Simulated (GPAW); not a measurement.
LiNbO3 (R3c), treated twice.

```cif
data_structure
_symmetry_space_group_name_H-M 'P 1'
_symmetry_Int_Tables_number 1
_cell_length_a 5.4971
_cell_length_b 5.4971
_cell_length_c 5.4971
_cell_angle_alpha 55.883
_cell_angle_beta 55.883
_cell_angle_gamma 55.883
_cell_volume 106.25
loop_
_atom_site_label
_atom_site_type_symbol
_atom_site_fract_x
_atom_site_fract_y
_atom_site_fract_z
_atom_site_occupancy
Li1 Li 0.28150 0.28150 0.28150 1
Li2 Li 0.78150 0.78150 0.78150 1
Nb3 Nb 0.00006 0.00005 0.00005 1
Nb4 Nb 0.50006 0.50005 0.50005 1
O5 O 0.11231 0.35836 0.71959 1
O6 O 0.71959 0.11231 0.35836 1
O7 O 0.35836 0.71959 0.11231 1
O8 O 0.21959 0.85836 0.61231 1
O9 O 0.85836 0.61231 0.21959 1
O10 O 0.61231 0.21959 0.85836 1
```

The cell and positions come from the Crystallography Open Database and are kept as given unless a step says otherwise.

The first (GPAW, G0W0 on PBE, PAW, 4×4×4 mesh, 112 bands, screening to 60 eV, Godby-Needs plasmon pole) moved the gap on the mesh from 3.59 eV to 5.57 eV.

Question: What gap does the second give (GPAW, one-shot Hartree-Fock on PBE, PAW, 4×4×4 mesh, static)?

14.51 eV, that is +8.94 eV from the first. Without screening, exchange opens the gap far too much.

Wall times in the study that this comes from, which may hold more runs than are used here (GPAW, LiNbO3, 10 atoms, cutoff 600 eV), all on 4 MPI ranks of Intel Xeon Platinum 8488C (Sapphire Rapids), shared host:

| run | level | k-mesh | bands | screening cutoff | frequencies | wall time |
| --- | --- | --- | --- | --- | --- | --- |
| SCF | PBE | 6×6×6 | – | – | – | 47 s |
| states at fixed density | PBE | 4×4×4 | 251 | – | – | 1.7 min |
| G0W0 | PBE | 4×4×4 | 112 | 60 eV | plasmon pole | 2.9 min |
| hybrid levels | Hartree-Fock on PBE | 4×4×4 | – | – | – | 9.4 s |

Each time is that of one step. Some steps read the files of earlier runs, which need not all be listed here.

[Paths, hosts, dates, memory and timing lines, banners, echoed tables and standing remarks are left out of the program output.]

[Logs are printed without paths, hosts, clocks, repeated set-up lines and the standing remarks that a program may print on its own settings, such as how far it seeks lower states.]

[Runs of the session that timed out or met a known fault of the program may be left out.]

[Hosts, paths, dates, database ids (printed as entryN), source tags and the programs' standing remarks are cut or masked in the printed files.]
